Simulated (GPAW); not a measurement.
# CsBa3: what the settings do to the optical spectrum

Settings are changed, step by step, from a base run on CsBa3.

Calculated with GPAW 26.7.0; DFT, RPBE, plane-wave PAW (GPAW data sets), scalar-relativistic, RPA, optical limit.

This is a report of a sequence of runs, with most program output left out.

**1. The structure**

It takes space group I4/mmm (No. 139, tetragonal). Conventional cell: a = 6.493 Å, b = 6.493 Å, c = 13.607 Å, α = 90.00°, β = 90.00°, γ = 90.00°. Nearest to Ba lie 4 Cs at 4.59 Å and 8 Ba at 4.70 Å. Ba has 8 Ba at 4.59 to 4.70 Å and 4 Cs at 4.70 Å nearest. Nearest to Cs lie 12 Ba at 4.59 to 4.70 Å. Farther neighbours are not listed.

Structure file:

```
Ba Cs
1.0
    -3.24647    3.24647    6.80338
     3.24647   -3.24647    6.80338
     3.24647    3.24647   -6.80338
Ba Cs
3 1
Direct
  0.50000 0.50000 0.00000
  0.25000 0.75000 0.50000
  0.75000 0.25000 0.50000
  0.00000 0.00000 0.00000
```

**2. Ground state**

The self-consistent density comes first; it also tells whether there is a gap, which decides the occupations and the need for a Drude term.

This step: DFT, RPBE, plane-wave PAW (GPAW data sets), scalar-relativistic, ground state (GPAW 26.7.0).

gs.py reads:

```python
from ase import Atoms
from ase.dft.bandgap import bandgap
from gpaw import GPAW, PW, FermiDirac

atoms = Atoms(['Ba', 'Ba', 'Ba', 'Cs'],
              cell=[[-3.24647100, 3.24647100, 6.80338300],
                    [3.24647100, -3.24647100, 6.80338300],
                    [3.24647100, 3.24647100, -6.80338300]],
              scaled_positions=[[0.50000000, 0.50000000, 0.00000000],
                                [0.25000000, 0.75000000, 0.50000000],
                                [0.75000000, 0.25000000, 0.50000000],
                                [0.00000000, 0.00000000, 0.00000000]],
              pbc=[True, True, True])
atoms.calc = GPAW(mode=PW(450), xc='RPBE', kpts={'size': (5, 5, 5), 'gamma': True},
                  occupations=FermiDirac(0.05), maxiter=150, txt='gs.txt')
print('energy (eV)', atoms.get_potential_energy())
print('Fermi level (eV)', atoms.calc.get_fermi_level())
print('valence electrons', atoms.calc.get_number_of_electrons())
print('gap (eV)', bandgap(atoms.calc, output=None)[0])
print('direct gap (eV)', bandgap(atoms.calc, direct=True, output=None)[0])
atoms.calc.write('gs.gpw')
```

Started as:

```sh
> OMP_NUM_THREADS=1 python gs.py
```

Wall time 2.6 min (1 thread of Arm Neoverse V1, shared host); peak memory 0.29 GiB.

Read-outs, printed or worked out from the files:

| Item | Value |
| --- | --- |
| energy | -4.984 eV |
| Fermi energy | 4.359 eV |
| electrons | 39 |

There are states at the Fermi level within the smearing, so the occupations stay smeared and the carriers get a Drude term.

**3. Bands for the response**

At the fixed density, many empty bands are solved on the mesh of the response, since the spectrum sums over them.

This step: DFT, RPBE, plane-wave PAW (GPAW data sets), scalar-relativistic, bands at fixed density (GPAW 26.7.0).

nscf.py reads:

```python
from ase.dft.bandgap import bandgap
from gpaw import GPAW, FermiDirac

calc = GPAW('gs.gpw').fixed_density(kpts={'size': (8, 8, 8), 'gamma': True}, nbands=46, convergence={'bands': 40},
                                    occupations=FermiDirac(0.05), txt='nscf.txt')
print('gap (eV)', bandgap(calc, output=None)[0])
print('direct gap (eV)', bandgap(calc, direct=True, output=None)[0])
calc.write('full.gpw', mode='all')
```

Started as:

```sh
> OMP_NUM_THREADS=1 python nscf.py
```

Wall time 11 min (1 thread); peak memory 0.6 GiB.

**4. Dielectric function, RPA**

Local fields let the induced charge screen the field inside the cell, which as a rule lowers ε, most along directions where the density is uneven.

This step: DFT, RPBE, plane-wave PAW (GPAW data sets), scalar-relativistic, RPA, optical limit (GPAW 26.7.0).

df.py reads:

```python
from gpaw.response.df import DielectricFunction

df = DielectricFunction('full.gpw', frequencies={'type': 'nonlinear', 'domega0': 0.03, 'omega2': 8},
                        ecut=50,
                        eta=0.05,
                        nbands=40,
                        rate=0.1,
                        txt='df.txt')
for direction in ['x', 'z']:
    df.get_dielectric_function(xc='RPA', direction=direction, filename=f'df_{direction}.csv')
```

Started as:

```sh
> OMP_NUM_THREADS=1 python df.py
```

Wall time 2.5 min (1 thread); peak memory 1.4 GiB.

The Im ε has structure finer than the step of the table below, so its rows give means over 0.2 eV, whole bins alone (the curve runs from 0.305 to 4.89 eV). Peaks (eV: height): E ∥ z 1.04: 24.3.

Sum at mesh points, not converged in k. Table of Im ε by photon energy; means over each step:

| photon energy (eV) | E ∥ x | E ∥ z |
| --- | --- | --- |
| 0.6 | 28.7 | 32.5 |
| 0.8 | 23.1 | 20.4 |
| 1.0 | 21.8 | 22.5 |
| 1.2 | 20.4 | 19.5 |
| 1.4 | 16.6 | 15.6 |
| 1.6 | 12.7 | 12.4 |
| 1.8 | 9.52 | 9.79 |
| 2.0 | 7.88 | 7.16 |
| 2.2 | 6.14 | 4.25 |
| 2.4 | 4.63 | 3.69 |
| 2.6 | 3.20 | 2.65 |
| 2.8 | 1.89 | 1.82 |
| 3.0 | 1.88 | 1.35 |
| 3.2 | 1.42 | 1.14 |
| 3.4 | 1.26 | 1.75 |
| 3.6 | 1.21 | 1.62 |
| 3.8 | 1.22 | 1.43 |
| 4.0 | 1.29 | 1.48 |
| 4.2 | 1.35 | 1.77 |
| 4.4 | 1.00 | 1.31 |
| 4.6 | 1.14 | 1.20 |

**5. Broadening, 0.5 eV**

Only the lines' width or shape changes, not the transitions.

df.py reads:

```python
from gpaw.response.df import DielectricFunction

df = DielectricFunction('full.gpw', frequencies={'type': 'nonlinear', 'domega0': 0.03, 'omega2': 8},
                        ecut=50,
                        eta=0.5,
                        nbands=40,
                        rate=0.1,
                        txt='df.txt')
for direction in ['x']:
    df.get_dielectric_function(xc='RPA', direction=direction, filename=f'df_{direction}.csv')
```

Started as:

```sh
> OMP_NUM_THREADS=1 python df.py
```

Run time: 2.4 min. Hardware: 1 thread; peak memory 1.4 GiB.

The runs together. Table of Im ε by photon energy; read off at these points:

| photon energy (eV) | base run | broadening, 0.5 eV |
| --- | --- | --- |
| 0.40 | 49.7 | 27.0 |
| 0.50 | 34.1 | 21.6 |
| 0.60 | 27.3 | 18.9 |
| 0.70 | 27.9 | 17.3 |
| 0.80 | 21.9 | 16.3 |
| 0.90 | 22.3 | 15.5 |
| 0.94 | 23.4 | 15.2 |
| 1.00 | 21.4 | 14.8 |
| 1.10 | 22.1 | 14.1 |
| 1.20 | 19.7 | 13.4 |
| 1.30 | 19.3 | 12.7 |
| 1.40 | 16.6 | 11.9 |
| 1.50 | 13.5 | 11.1 |
| 1.60 | 13.1 | 10.3 |
| 1.70 | 10.9 | 9.52 |
| 1.80 | 9.57 | 8.76 |
| 1.90 | 8.36 | 8.03 |
| 2.00 | 8.49 | 7.35 |
| 2.10 | 6.03 | 6.71 |
| 2.20 | 6.45 | 6.11 |
| 2.30 | 5.56 | 5.54 |
| 2.40 | 4.45 | 5.02 |
| 2.50 | 4.00 | 4.53 |
| 2.60 | 3.23 | 4.08 |
| 2.70 | 2.30 | 3.68 |
| 2.80 | 1.76 | 3.32 |
| 2.90 | 1.94 | 3.02 |
| 3.00 | 1.93 | 2.75 |
| 3.10 | 1.63 | 2.53 |
| 3.20 | 1.45 | 2.33 |
| 3.30 | 1.23 | 2.17 |
| 3.40 | 1.29 | 2.02 |
| 3.50 | 1.21 | 1.90 |
| 3.60 | 1.19 | 1.80 |
| 3.70 | 1.25 | 1.72 |
| 3.80 | 1.20 | 1.64 |
| 3.90 | 1.29 | 1.58 |
| 4.00 | 1.27 | 1.52 |
| 4.10 | 1.31 | 1.46 |
| 4.20 | 1.48 | 1.41 |
| 4.30 | 1.10 | 1.35 |
| 4.40 | 0.968 | 1.30 |
| 4.50 | 1.00 | 1.25 |
| 4.60 | 1.21 | 1.20 |
| 4.70 | 1.12 | 1.16 |
| 4.80 | 0.943 | 1.11 |

**6. Local-field cutoff, 100 eV**

Local fields come from the short-wavelength part of the response; the cutoff sets how many plane waves describe it.

df.py reads:

```python
from gpaw.response.df import DielectricFunction

df = DielectricFunction('full.gpw', frequencies={'type': 'nonlinear', 'domega0': 0.03, 'omega2': 8},
                        ecut=100,
                        eta=0.05,
                        nbands=40,
                        rate=0.1,
                        txt='df.txt')
for direction in ['z']:
    df.get_dielectric_function(xc='RPA', direction=direction, filename=f'df_{direction}.csv')
```

Started as:

```sh
> OMP_NUM_THREADS=1 python df.py
```

Elapsed: 5.4 min, on 1 thread; peak memory 8.2 GiB.

The Im ε has structure finer than the step of the table below, so its rows give means over 0.2 eV, whole bins alone (the curve runs from 0.305 to 4.89 eV). Peaks (eV: height): base run 1.04: 24.3; local-field cutoff, 100 eV 1.04: 24.2.

The runs together. The Im ε by photon energy; means over each step:

| photon energy (eV) | base run | local-field cutoff, 100 eV |
| --- | --- | --- |
| 0.6 | 32.5 | 32.5 |
| 0.8 | 20.4 | 20.4 |
| 1.0 | 22.5 | 22.4 |
| 1.2 | 19.5 | 19.5 |
| 1.4 | 15.6 | 15.6 |
| 1.6 | 12.4 | 12.4 |
| 1.8 | 9.79 | 9.81 |
| 2.0 | 7.16 | 7.18 |
| 2.2 | 4.25 | 4.27 |
| 2.4 | 3.69 | 3.70 |
| 2.6 | 2.65 | 2.66 |
| 2.8 | 1.82 | 1.83 |
| 3.0 | 1.35 | 1.35 |
| 3.2 | 1.14 | 1.14 |
| 3.4 | 1.75 | 1.75 |
| 3.6 | 1.62 | 1.62 |
| 3.8 | 1.43 | 1.43 |
| 4.0 | 1.48 | 1.48 |
| 4.2 | 1.77 | 1.77 |
| 4.4 | 1.31 | 1.31 |
| 4.6 | 1.20 | 1.21 |

**7. What came out**

**Reading.** The carriers' damping of 0.1 eV is typed, not computed; it shapes the response at the lowest energies. Spin-orbit coupling is left out although heavy atoms are present. The curves end at 5 eV, about where the summed bands run out. GPAW's carrier term has the form −ωp²/(ω + i·rate)², which damps like twice the rate and fails at low energy, so the curves leave the lowest energies out. In the base run the sum runs over mesh points 0.17 Å⁻¹ apart with no interpolation, so peaks are partly noise of the mesh, and the Drude plasma energy, a sum over the Fermi surface, isn't converged.

[Machine, clock and banner lines and Python warnings are left out of the logs.]

[Logs are printed without paths, hosts, clocks, repeated set-up lines and the standing remarks that a program may print on its own settings, such as how far it seeks lower states.]

[Hosts, paths, dates, database ids (printed as entryN), source tags and the programs' standing remarks are cut or masked in the printed files.]
